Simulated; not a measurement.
# Magnetic state of CrCl3 from several starts

Aim: find out whether CrCl3 carries moments, and which collinear order costs least.

Main program and level: unnamed code; LDA with U = 3.5 eV on Cr d; plane-wave spin-polarised DFT, collinear, default PAW files, self-consistent single point.

**1. The structure**

It takes space group P-1 (No. 2, triclinic). Conventional cell: a = 5.996 Å, b = 5.996 Å, c = 6.290 Å, α = 98.59°, β = 98.71°, γ = 119.95°. Nearest to Cr lie 6 Cl at 2.35 Å. Nearest to Cl lie 2 Cr at 2.35 Å. Cl has 2 Cr at 2.35 Å nearest. Farther neighbours and most contacts between anions are not listed.

**2. Start 1: ferro ++**

The first start has every moment pointing the same way.

Contents of input.yaml:

```yaml
crystal:
  lattice:
    - [5.9959697142, 0.0, 0.0]
    - [-2.9939539373, 5.1951073216, 0.0]
    - [-0.9521325814, -1.6335001831, 5.9990567184]
  atoms:
    - { symbol: Cr, position: [0.16669417, 0.83326796, 0.99999691], spin: 3.0 }
    - { symbol: Cr, position: [0.83330583, 0.16673204, 3.09e-06], spin: 3.0 }
    - { symbol: Cl, position: [0.07390778, 0.42990995, 0.77754879] }
    - { symbol: Cl, position: [0.5703443, 0.9256745, 0.22233403] }
    - { symbol: Cl, position: [0.78631975, 0.78664955, 0.77657974] }
    - { symbol: Cl, position: [0.21368025, 0.21335045, 0.22342026] }
    - { symbol: Cl, position: [0.4296557, 0.0743255, 0.77766597] }
    - { symbol: Cl, position: [0.92609222, 0.57009005, 0.22245121] }
magnetization:
  spin_polarized: true
kpoints:
  mp_grid: { grid: [6, 6, 6] }
hamiltonian:
  xc: lda
  hubbard:
    sites: [{ species: Cr, l: d, u_eff: 3.5 }]
    projectors: ortho-atomic
scf:
  occupations: { method: fermi_dirac, width: 0.1 }
checkpoint:
  write: ground.run
  compress: false
  write_wavefunctions: false
  write_every: 100000
```

The run is started by

```bash
$ dft run input.yaml --threads 4 --pin off --max-ram 8192MiB --backend cpu --events-out ev --progress --plain --runs-dir out
```

Numbers of over 12 decimals in the logs are rounded to 6 here.

Output:

```text
Engine: dft, aarch64-unknown-linux-gnu
Pseudopotentials: kind: paw
Pseudopotential: Cr, paw, valence charge 14, recommended cutoff 420 eV (normal), Cr.paw
Pseudopotential: Cl, paw, valence charge 7, recommended cutoff 420 eV (normal), Cl.paw
Functional definition: SPW92
  exchange = slater_x
  correlation = pw_c
Crystal: 8 atoms, lattice volume = 186.869 Å³
Basis set: ecut = 420 eV, 3647 PW (Γ)
Bands: 46, of which v1, the nominal top of the filled ones, is band 35 counted from 1 (34 counted from 0)
Symmetry: 2 space group operations
Space group: P-1 (ITA 2), of the structure as read, at distance tolerance 5.7e-5 Å
Magnetic group: BNS 2.4 (UNI 4), of the structure as read, at distance tolerance 5.7e-5 Å
k-points: 112 of 216
Non-local potential: Cr, projectors of the file, l = 0: 3, l = 1: 2, l = 2: 3, l = 3: 1
Non-local potential: Cl, projectors of the file, l = 0: 2, l = 1: 2, l = 2: 2
PAW form: soft (Blöchl's): semilocal exchange-correlation on the pseudo side does not see the compensation charge
PAW frozen core: Cr, regenerated for the run's functional, and the local potential with it (the file was generated under x = pbe(κ = 0.804, μ = 0.219515), c = pbe(β = 0.066725))
PAW frozen core: Cl, regenerated for the run's functional, and the local potential with it (the file was generated under x = pbe(κ = 0.804, μ = 0.219515), c = pbe(β = 0.066725))
PAW one-centre angular grid: Cr, 590 points (default); XC on 64 Gauss nodes
PAW one-centre angular grid: Cl, 110 points (default); XC on 64 Gauss nodes
Initial density: superposition of atomic densities (chi_scale 0.1, normalization cell, long waves kept (reshape's long-wave potential 0.18 eV rms))
Starting moments: Σ|m| = 6 μB on 2 of 8 sites
Initial wavefunctions: pseudopotential atomic-orbital guess
Functional: x = slater, c = lda
SCF iter   1: F=—  HF=-12918.113061 eV  |F-HF|=—  |Δ(HF+E_count)|=         —  Δρ=6.85e-2 (↑6.85e-2 ↓4.63e-2)  dr2=4.44e1  dr2_m=5.13e-1  M=6.010 μB ∫|m|=7.693 μB  β_m=1.00  ethr=3.10e-3  ⟨swp⟩=8.0  Hψ=44775  notcnv=0
preconditioner: auto → Resta (q_TF=auto, 2.316 Å⁻¹)  ε∞=5.8  [insulator: Δε(μ)=0.527 eV  Ē_g=9.089 eV  σ=0.100 eV  W_gap=0.87  n_scr=38 (ndim 8)  ℏωp=20.0 eV  f_vac=0.078  D(μ)=0.63/eV (n_scr^D=0)  ε∞_Penn≈5.8]
spin=Collinear: Resta preconditioning applied to the charge; magnetization (m = ρ↑ − ρ↓) channel mixes plain (no charge-response kernel on spin).
SCF iter   2: F=—  HF=-12913.977735 eV  |F-HF|=—  |Δ(HF+E_count)|=    4.14e0  Δρ=3.05e-2 (↑3.05e-2 ↓1.54e-2)  dr2=3.06e0  dr2_m=1.72e-1  M=6.000 μB ∫|m|=7.358 μB  β_m=1.00  ethr=3.10e-3  ⟨swp⟩=3.7  Hψ=24707  notcnv=0  defer=196
SCF iter   3: F=—  HF=-12914.183415 eV  |F-HF|=—  |Δ(HF+E_count)|=   2.06e-1  Δρ=1.33e-2 (↑1.12e-2 ↓1.33e-2)  dr2=1.18e0  dr2_m=1.29e-2  M=6.000 μB ∫|m|=7.469 μB  β_m=1.00  ethr=3.10e-3  ⟨swp⟩=2.5  Hψ=19996  notcnv=0  defer=196
SCF iter   4: F=—  HF=-12914.284564 eV  |F-HF|=—  |Δ(HF+E_count)|=   1.01e-1  Δρ=1.09e-2 (↑1.09e-2 ↓3.30e-3)  dr2=4.26e-1  dr2_m=3.31e-2  M=6.000 μB ∫|m|=7.619 μB  β_m=1.00  ethr=1.69e-3  ⟨swp⟩=3.2  Hψ=21119  notcnv=0  defer=200
SCF iter   5: F=—  HF=-12914.372406 eV  |F-HF|=—  |Δ(HF+E_count)|=   8.78e-2  Δρ=1.10e-2 (↑1.10e-2 ↓2.90e-3)  dr2=4.47e-1  dr2_m=3.22e-2  M=6.000 μB ∫|m|=7.328 μB  β_m=0.30  ethr=6.08e-4  ⟨swp⟩=3.1  Hψ=23309  notcnv=0  defer=286
SCF iter   6: F=—  HF=-12914.425176 eV  |F-HF|=—  |Δ(HF+E_count)|=   5.28e-2  Δρ=4.76e-3 (↑4.76e-3 ↓7.50e-4)  dr2=6.11e-2  dr2_m=9.08e-3  M=6.000 μB ∫|m|=7.326 μB  β_m=1.00  ethr=6.08e-4  ⟨swp⟩=2.1  Hψ=13124  notcnv=0  defer=302
SCF iter   7: F=—  HF=-12914.475470 eV  |F-HF|=—  |Δ(HF+E_count)|=   5.03e-2  Δρ=7.79e-4 (↑7.79e-4 ↓5.72e-4)  dr2=1.58e-3  dr2_m=3.46e-4  M=6.000 μB ∫|m|=7.298 μB  β_m=1.00  ethr=8.73e-5  ⟨swp⟩=2.6  Hψ=16989  notcnv=0  defer=302
SCF iter   8: F=—  HF=-12914.500109 eV  |F-HF|=—  |Δ(HF+E_count)|=   2.46e-2  Δρ=6.03e-4 (↑3.55e-4 ↓6.03e-4)  dr2=1.38e-3  dr2_m=8.45e-5  M=6.000 μB ∫|m|=7.263 μB  β_m=0.30  ethr=2.26e-6  ⟨swp⟩=2.1  Hψ=18009  notcnv=0  defer=302
SCF iter   9: F=—  HF=-12914.514254 eV  |F-HF|=—  |Δ(HF+E_count)|=   1.41e-2  Δρ=1.08e-3 (↑1.08e-3 ↓2.56e-4)  dr2=1.99e-3  dr2_m=7.44e-4  M=6.000 μB ∫|m|=7.220 μB  β_m=0.30  ethr=1.97e-6  ⟨swp⟩=2.0  Hψ=15157  notcnv=0  defer=302
SCF iter  10: F=—  HF=-12914.522651 eV  |F-HF|=—  |Δ(HF+E_count)|=   8.40e-3  Δρ=9.22e-4 (↑9.22e-4 ↓3.93e-4)  dr2=8.34e-4  dr2_m=7.29e-4  M=6.000 μB ∫|m|=7.196 μB  β_m=0.30  ethr=1.97e-6  ⟨swp⟩=2.5  Hψ=15383  notcnv=0  defer=302
[...]
SCF iter  13: F=—  HF=-12914.532204 eV  |F-HF|=—  |Δ(HF+E_count)|=   1.78e-3  Δρ=8.17e-4 (↑8.17e-4 ↓3.64e-4)  dr2=6.05e-4  dr2_m=5.93e-4  M=6.000 μB ∫|m|=7.141 μB  β_m=0.30  ethr=5.64e-7  ⟨swp⟩=1.0  Hψ=9856  notcnv=0  defer=302
SCF iter  14: F=—  HF=-12914.533384 eV  |F-HF|=—  |Δ(HF+E_count)|=   1.18e-3  Δρ=8.95e-4 (↑8.95e-4 ↓2.44e-4)  dr2=1.13e-3  dr2_m=5.46e-4  M=6.000 μB ∫|m|=7.126 μB  β_m=0.30  ethr=5.64e-7  ⟨swp⟩=1.0  Hψ=9856  notcnv=0  defer=302
SCF iter  15: F=—  HF=-12914.534123 eV  |F-HF|=—  |Δ(HF+E_count)|=   7.40e-4  Δρ=8.71e-4 (↑8.71e-4 ↓1.62e-4)  dr2=1.42e-3  dr2_m=4.46e-4  M=6.000 μB ∫|m|=7.114 μB  β_m=0.30  ethr=5.64e-7  ⟨swp⟩=1.0  Hψ=9864  notcnv=0  defer=302
SCF iter  16: F=—  HF=-12914.534570 eV  |F-HF|=—  |Δ(HF+E_count)|=   4.47e-4  Δρ=8.24e-4 (↑8.24e-4 ↓9.67e-5)  dr2=1.49e-3  dr2_m=3.44e-4  M=6.000 μB ∫|m|=7.104 μB  β_m=0.30  ethr=5.64e-7  ⟨swp⟩=1.0  Hψ=9872  notcnv=0  defer=302
Mixer restart at iter 16: flushing history
spin-set hold released at iteration 16 (site moments' squared step at or under half its running peak, from the soft ceiling on): the magnetisation degrees of freedom join the quasi-Newton model from the next iteration; the mixer history was flushed
SCF iter  17: F=—  HF=-12914.534615 eV  |F-HF|=—  |Δ(HF+E_count)|=   4.51e-5  Δρ=3.44e-4 (↑3.44e-4 ↓2.43e-4)  dr2=5.66e-5  dr2_m=1.42e-4  M=6.000 μB ∫|m|=7.102 μB  β_m=0.40  ethr=5.64e-7  ⟨swp⟩=2.0  Hψ=16306  notcnv=0  defer=302
SCF iter  18: F=—  HF=-12914.534848 eV  |F-HF|=—  |Δ(HF+E_count)|=   2.32e-4  Δρ=3.07e-4 (↑3.07e-4 ↓1.72e-4)  dr2=6.13e-5  dr2_m=9.65e-5  M=6.000 μB ∫|m|=7.091 μB  β_m=0.39  ethr=8.09e-8  ⟨swp⟩=2.3  Hψ=17175  notcnv=0  defer=388
SCF iter  19: F=—  HF=-12914.535005 eV  |F-HF|=—  |Δ(HF+E_count)|=   1.57e-4  Δρ=1.21e-4 (↑8.89e-5 ↓1.21e-4)  dr2=2.58e-6  dr2_m=1.83e-5  M=6.000 μB ∫|m|=7.079 μB  β_m=0.72  ethr=8.09e-8  ⟨swp⟩=2.4  Hψ=17412  notcnv=0  defer=388
SCF iter  20: F=—  HF=-12914.535036 eV  |F-HF|=—  |Δ(HF+E_count)|=   3.13e-5  Δρ=1.21e-5 (↑1.21e-5 ↓3.83e-6)  dr2=3.70e-7  dr2_m=3.28e-8  M=6.000 μB ∫|m|=7.070 μB  β_m=0.77  ethr=3.69e-9  ⟨swp⟩=2.0  Hψ=17721  notcnv=0  defer=388
SCF iter  21: F=-12914.535036 eV  HF=-12914.535036 eV  |F-HF|=1.37e-8  |Δ(HF+E_count)|=   2.14e-8  Δρ=2.53e-6 (↑2.53e-6 ↓1.20e-6)  dr2=2.22e-8  dr2_m=1.03e-9  M=6.000 μB ∫|m|=7.070 μB  ethr=1.43e-10  ⟨swp⟩=1.0  Hψ=26384  notcnv=0
SCF 1 converged in 21 iterations: F = -12914.535036 eV  dr2 = 2.22e-8
  greatest PAW one-centre occupation: 1.000 electrons in one spin orbital (limit 2), on the Cr atom at site 1 (counted from 0), in its partial waves of l = 0
SCF converged after 21 iterations
Magnetization: 6.0000 μB (38.0000 up, 32.0000 down)
Absolute magnetization: 7.0661 μB (∫|ρ↑−ρ↓|, with the PAW one-centre terms)
Spin contamination: 0.1902 ħ² per cell (⟨S²⟩ above its minimum at these occupations)
Per-site moments (μB) at R_I (Å): [(2.815099, 0.969597), (2.815099, 0.969597), (-0.063413, 0.969682), (-0.063417, 0.969597), (-0.063453, 0.970031), (-0.063453, 0.970031), (-0.063417, 0.969597), (-0.063413, 0.969682)]
Free energy (F): -12914.535036 eV
Harris-Foulkes:  -12914.535036 eV  (|F-HF|=1.37e-8)
Internal energy: -12914.534989 eV  (E = F + TS)
E sigma→0 (E₀):  -12914.535013 eV
Entropy (-TS):   -0.000047 eV (-0.006 meV/atom)
Fermi energy:    3.793677 eV
--- Per-component energies (eV) ---
  E_band       = -845.750840
  E_kinetic    = 1641.390540
  E_local      = -7118.319838  (includes V_loc(G=0)·N_el)
  E_nonlocal   = 351.631244
  E_hartree    = 2915.744994
  E_xc         = -906.228625
  E_vxc        = -1075.870002  (∫ρ·V_xc dr)
  E_hubbard    = 3.842151  (on-site DFT+U / exact-exchange correction)
  E_vhub       = -8.188934  (the Hubbard potential's part of the band-sum identity)
  E_paw        = -6033.866592  (= ΣΔE_a)
  E_vpaw       = -467.897085  (= ΣTr[D̂ρ^β])
  E_aug_tail   = 0.001324  (compensation charges beyond the density's cutoff)
  E_ewald      = -3770.603388
  E_core_change = 1.873200  (= ΣΔE_core)
  E_smearing   = -0.000047  (= −TS)
  E_closure    = 0.000000  (closes the sum)
  Σ components = -12914.535036   (vs F -12914.535036, Δ=0.00e0)
Occupation matrices written to <dir>
```

Elapsed: 42 s, on 4 threads of Arm Neoverse V2, shared host; peak memory 1.7 GiB.

Reading the cycles: dr2 is the Hartree energy of the density residual (eV), the measure of convergence; HF is the Harris–Foulkes estimate of the energy, which meets the free energy F at convergence.

Site moment by atom:

| atom | site moment (μB) |
| --- | --- |
| Cr1 | 2.82 |
| Cr2 | 2.82 |
| Cl3 | -0.06 |
| Cl4 | -0.06 |
| Cl5 | -0.06 |
| Cl6 | -0.06 |
| Cl7 | -0.06 |
| Cl8 | -0.06 |

The run ends ferromagnetic, with moments up to 2.82 μB.

**3. Order 2, typed as antiferro +−**

Opposed moments come next; the k mesh has the same density, so that energies compare.

The shells start from the occupation matrices of the lowest run so far, in the hope that the orders share one orbital state.

Contents of input.yaml:

```yaml
crystal:
  lattice:
    - [5.9959697142, 0.0, 0.0]
    - [-2.9939539373, 5.1951073216, 0.0]
    - [-0.9521325814, -1.6335001831, 5.9990567184]
  atoms:
    - { symbol: Cr, position: [0.16669417, 0.83326796, 0.99999691], spin: 3.0 }
    - { symbol: Cr, position: [0.83330583, 0.16673204, 3.09e-06], spin: -3.0 }
    - { symbol: Cl, position: [0.07390778, 0.42990995, 0.77754879] }
    - { symbol: Cl, position: [0.5703443, 0.9256745, 0.22233403] }
    - { symbol: Cl, position: [0.78631975, 0.78664955, 0.77657974] }
    - { symbol: Cl, position: [0.21368025, 0.21335045, 0.22342026] }
    - { symbol: Cl, position: [0.4296557, 0.0743255, 0.77766597] }
    - { symbol: Cl, position: [0.92609222, 0.57009005, 0.22245121] }
magnetization:
  spin_polarized: true
kpoints:
  mp_grid: { grid: [6, 6, 6] }
hamiltonian:
  xc: lda
  hubbard:
    occupation_matrices:
      a0_more:
        matrix:
          - [0.9875, 0.0003, 0.0007, -0.0003, 0.0005]
          - [0.0003, 0.6167, 0.0008, 0.2606, -0.0004]
          - [0.0007, 0.0008, 0.6175, -0.0002, -0.2607]
          - [-0.0003, 0.2606, -0.0002, 0.8059, 0.0005]
          - [0.0005, -0.0004, -0.2607, 0.0005, 0.8054]
      a0_less:
        matrix:
          - [0.0706, -0.0001, -0.0002, 0.0001, -0.0002]
          - [-0.0001, 0.1841, -0.0002, -0.0764, 0.0002]
          - [-0.0002, -0.0002, 0.1839, 0.0, 0.0765]
          - [0.0001, -0.0764, 0.0, 0.1317, -0.0002]
          - [-0.0002, 0.0002, 0.0765, -0.0002, 0.1319]
      a1_more:
        matrix:
          - [0.9875, 0.0003, 0.0007, -0.0003, 0.0005]
          - [0.0003, 0.6167, 0.0008, 0.2606, -0.0004]
          - [0.0007, 0.0008, 0.6175, -0.0002, -0.2607]
          - [-0.0003, 0.2606, -0.0002, 0.8059, 0.0005]
          - [0.0005, -0.0004, -0.2607, 0.0005, 0.8054]
      a1_less:
        matrix:
          - [0.0706, -0.0001, -0.0002, 0.0001, -0.0002]
          - [-0.0001, 0.1841, -0.0002, -0.0764, 0.0002]
          - [-0.0002, -0.0002, 0.1839, 0.0, 0.0765]
          - [0.0001, -0.0764, 0.0, 0.1317, -0.0002]
          - [-0.0002, 0.0002, 0.0765, -0.0002, 0.1319]
    sites:
      - { site: 0, l: d, u_eff: 3.5, starting_ns: [{ spin: up, occupation_matrix: a0_more }, { spin: down, occupation_matrix: a0_less }] }
      - { site: 1, l: d, u_eff: 3.5, starting_ns: [{ spin: up, occupation_matrix: a1_less }, { spin: down, occupation_matrix: a1_more }] }
    projectors: ortho-atomic
scf:
  occupations: { method: fermi_dirac, width: 0.1 }
  lower_state_search: "off"
checkpoint:
  write: ground.run
  compress: false
  write_wavefunctions: false
  write_every: 100000
output:
  write_density: true
  write_potential: true
  elf: true
  volumetric_format: npy
```

Output:

```text
[...]
Crystal: 8 atoms, lattice volume = 186.869 Å³
Basis set: ecut = 420 eV, 3647 PW (Γ)
Bands: 46, of which v1, the nominal top of the filled ones, is band 35 counted from 1 (34 counted from 0)
Symmetry: 1 space group operations
[...]
k-points: 112 of 216 (time reversal used)
[...]
Starting moments: Σ|m| = 6 μB on 2 of 8 sites
Starting magnetic order: antiferromagnet; an inversion exchanges its spin sublattices: spin-degenerate at every k-point
[...]
SCF iter   1: F=—  HF=-12917.907282 eV  |F-HF|=—  |Δ(HF+E_count)|=         —  Δρ=4.94e-2 (↑4.94e-2 ↓4.94e-2)  dr2=3.29e1  dr2_m=3.82e-1  M=-0.000 μB ∫|m|=7.042 μB  β_m=1.00  ethr=3.10e-3  ⟨swp⟩=7.9  Hψ=44749  notcnv=0
[...]
SCF iter   9: F=—  HF=-12914.485850 eV  |F-HF|=—  |Δ(HF+E_count)|=   2.15e-3  Δρ=2.36e-4 (↑2.36e-4 ↓2.36e-4)  dr2=1.79e-4  dr2_m=5.70e-5  M=0.000 μB ∫|m|=6.926 μB  β_m=0.30  ethr=9.96e-7  ⟨swp⟩=2.4  Hψ=14861  notcnv=0  defer=896
[...]
spin-set hold released at iteration 9 (site moments contracting): the magnetisation degrees of freedom join the quasi-Newton model from the next iteration; the mixer history was flushed
SCF iter  10: F=—  HF=-12914.486894 eV  |F-HF|=—  |Δ(HF+E_count)|=   1.04e-3  Δρ=1.38e-4 (↑1.38e-4 ↓1.38e-4)  dr2=3.48e-5  dr2_m=2.42e-5  M=-0.000 μB ∫|m|=6.924 μB  β_m=0.63  ethr=2.56e-7  ⟨swp⟩=2.0  Hψ=14106  notcnv=0  defer=896
[...]
SCF iter  15: F=-12914.488084 eV  HF=-12914.488084 eV  |F-HF|=3.02e-9  |Δ(HF+E_count)|=   1.62e-8  Δρ=6.81e-7 (↑6.27e-7 ↓6.81e-7)  dr2=7.41e-9  dr2_m=1.35e-10  M=-0.000 μB ∫|m|=6.908 μB  ethr=1.43e-10  ⟨swp⟩=11.4  Hψ=32306  notcnv=0
SCF 1 converged in 15 iterations: F = -12914.488084 eV  dr2 = 7.41e-9
[...]
SCF converged after 15 iterations
Magnetization: -0.0000 μB (35.0000 up, 35.0000 down)
Absolute magnetization: 6.9025 μB (∫|ρ↑−ρ↓|, with the PAW one-centre terms)
[...]
Per-site moments (μB) at R_I (Å): [(2.782907, 0.969597), (-2.782908, 0.969597), (-0.000477528, 0.969682), (-0.000459246, 0.969597), (1.8029333307281358e-5, 0.970031), (-1.7963304983077998e-5, 0.970031), (0.000459308, 0.969597), (0.000477595, 0.969682)]
Free energy (F): -12914.488084 eV
[...]
Internal energy: -12914.488053 eV  (E = F + TS)
E sigma→0 (E₀):  -12914.488068 eV
Entropy (-TS):   -0.000031 eV (-0.004 meV/atom)
Fermi energy:    3.752601 eV
[...]
--- Specified on-site occupations, and those of the state reported ---
  electrons in the specified blocks: 9.0704 specified, 9.0721 found
  site 0 (l=d) ↑: largest change of an orbital's occupation 0.0092; electrons 3.8330 specified, 3.8174 found; spectral distance 0.0123
  site 1 (l=d) ↓: largest change of an orbital's occupation 0.0092; electrons 3.8330 specified, 3.8174 found; spectral distance 0.0123
[...]
--- Band table (eV; the first three rows and the last of 224) ---
  k-point 0 ↑: bands = [... 31 lower, 2.1726, 2.2139, 2.4501, 2.4832, 5.0507, 5.0947, 6.5969, 6.7369, ... 7 higher]
  k-point 1 ↑: bands = [... 31 lower, 2.1358, 2.1656, 2.4470, 2.4725, 5.0659, 5.0890, 6.6111, 6.7555, ... 7 higher]
  k-point 2 ↑: bands = [... 31 lower, 2.1361, 2.1728, 2.4328, 2.4642, 5.0786, 5.0962, 6.6326, 6.7550, ... 7 higher]
  k-point 111 ↓: bands = [... 31 lower, 1.9606, 2.1134, 2.3481, 2.4074, 4.9383, 5.0117, 6.6242, 6.6284, ... 7 higher]
Occupation matrices written to <dir>
```

The job ended after 65 s (4 threads; peak memory 1.7 GiB; 4.3 min of CPU time).

Site moment by atom:

| atom | site moment (μB) |
| --- | --- |
| Cr1 | 2.78 |
| Cr2 | -2.78 |
| Cl3 | 0.00 |
| Cl4 | 0.00 |
| Cl5 | 0.00 |
| Cl6 | 0.00 |
| Cl7 | 0.00 |
| Cl8 | 0.00 |

The run ends antiferromagnetic, with moments up to 2.78 μB, 5.87 meV an atom above the first run in free energy.

Spin density in the ab plane at fractional z = 0.222, with atoms of Cl within 0.2 Å of it.

Ten even steps from '_' (-4.38 × 1e-2 e/Å³) to '@' (4.40 × 1e-2 e/Å³), each cell a mean:
```
====++##%%%%**--__::**++==========
++++##%%@@##++--::==============++
++**##%%%%**++==++++==========++++
++++******++++++++++========++++++
----==++++++++++++++======++++++++
__..--==++++++++++++====++++++++==
..--====++++++++========++++++++--
**++++========================++##
##++==========================##@@
++==============++==========++****
--============++++++============--
::==++++====++++++++========--::..
--++##**==++++++++++======--..__..
++%%@@++--==++++++==++++==--....::
**##++__::==++++++==++**++--::::==
++==::..==++++++====**%%**==--====
====--==**##**==::--%%@@**======++
```
Columns run along a (6.0 Å), rows up along b (6.0 Å). Atoms in or near the plane, at fractional coordinates: Cl at (0.57, 0.93), Cl at (0.21, 0.21), Cl at (0.93, 0.57).

Valence density in the ab plane at fractional z = 0.222, with atoms of Cl within 0.2 Å of it. It is the smooth field of the valence electrons, not physical close to the nuclei.

Ten even steps from '_' (0.0 e/Å³) to '@' (1.7 e/Å³), each cell a mean:
```
____________..--@@++--@@++..______
____________::**@@==**%%--________
____________::**@@@@%%==..________
::::..______::==****--..________..
**==::______....::..________..--++
@@**::____________________..==%%@@
@@**..____________________--%%**--
%%--..__________________..++@@==++
==..____________________::**@@@@@@
..______..::..__________..==****--
____..--++**==..________..::::::..
__..==##@@@@**::__________________
..--%%**==@@++..__________________
::**@@--**%%--____________________
::##@@@@%%==..____....::::..______
::++##**--..____..--****==::______
..::::::..____..==%%@@@@**::______
```
Columns run along a (6.0 Å), rows up along b (6.0 Å). Atoms in or near the plane, at fractional coordinates: Cl at (0.57, 0.93), Cl at (0.21, 0.21), Cl at (0.93, 0.57).

ELF in the ab plane at fractional z = 0.222, with atoms of Cl within 0.2 Å of it. It is the smooth field of the valence electrons, not physical close to the nuclei.

Ten even steps from '0' (0.01) to '9' (0.90), each cell a mean:
```
33321148954896101
01100269846984000
22210379889961001
77520379999720146
99730258986202689
89830034531027998
89720000000169964
98510000000389845
96101344100599889
52137898400489998
11589999400367764
15898998300023321
48865897100000001
79746983002332102
89878851157875213
89998511689997213
78874115998897203
```
Columns run along a (6.0 Å), rows up along b (6.0 Å). Atoms in or near the plane, at fractional coordinates: Cl at (0.57, 0.93), Cl at (0.21, 0.21), Cl at (0.93, 0.57).

(Continued in part 2 of 2.)

[Logs and program files are shortened in this print: banners, set-up blocks, solver, clock and traceback lines can be left out without a mark of their own.]

[Logs are printed without paths, hosts, clocks, repeated set-up lines and the standing remarks that a program may print on its own settings, such as how far it seeks lower states.]

[Hosts, paths, dates, database ids (printed as entryN), source tags and the programs' standing remarks are cut or masked in the printed files.]

[Where a cell is said to come from a database of computed structures, the database is the Materials Project.]
